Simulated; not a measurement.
Consider ZnSe (Stilleite, F-43m), space group F-43m.

It takes space group F-43m (No. 216, cubic). The conventional cell has a = 5.733 Å, b = 5.733 Å, c = 5.733 Å, α = 90.00°, β = 90.00°, γ = 90.00°. Zn has 4 Se at 2.48 Å nearest. Nearest to Se lie 4 Zn at 2.48 Å. Farther neighbours and most contacts between anions are not listed.

```yaml
crystal:
  lattice:
    - [0.00000, 2.86630, 2.86630]
    - [2.86630, 0.00000, 2.86630]
    - [2.86630, 2.86630, 0.00000]
  atoms:
    - { symbol: Zn, position: [0.00000, 0.00000, 0.00000] }
    - { symbol: Se, position: [0.25000, 0.25000, 0.25000] }
```

Computed with an electronic-structure code: DFT PBE, scalar-relativistic, plane waves, PAW. Run with cutoff 420 eV, 8×8×8 k-mesh, fixed occupations, PAW set soft 2. With the field response the log warns that the k mesh is coarse for the force constants too, so the frequencies may not be converged.

Q: What does the calculation give for the Born charge (rows field, columns displacement)?

Neutrality makes the Born charges add up to zero. The most electronegative element, Se, alone carries negative charge. Mean Born charge (rows field, columns displacement): Zn1 2.11, Se2 -2.11 e.

Born charge (rows field, columns displacement) (e), principal values of the symmetric part by kind of site:

```
atom  atoms with these values    low  middle   high   mean
 Zn1                        1   2.11    2.11   2.11   2.11
 Se2                        1  -2.11   -2.11  -2.11  -2.11
```

In full for Zn1:

```
2.11 0.00 0.00
0.00 2.11 0.00
0.00 0.00 2.11
```

Cost of the run (DFPT phonons, PBE, ZnSe, 2 atoms, k-mesh 8×8×8, cutoff 420 eV): 12 s of wall time on 8 threads of Arm Neoverse V2, shared host.

[Logs are printed without paths, hosts, clocks, repeated set-up lines and the standing remarks that a program may print on its own settings, such as how far it seeks lower states.]

[Hosts, paths, dates, database ids (printed as entryN), source tags and the programs' standing remarks are cut or masked in the printed files.]
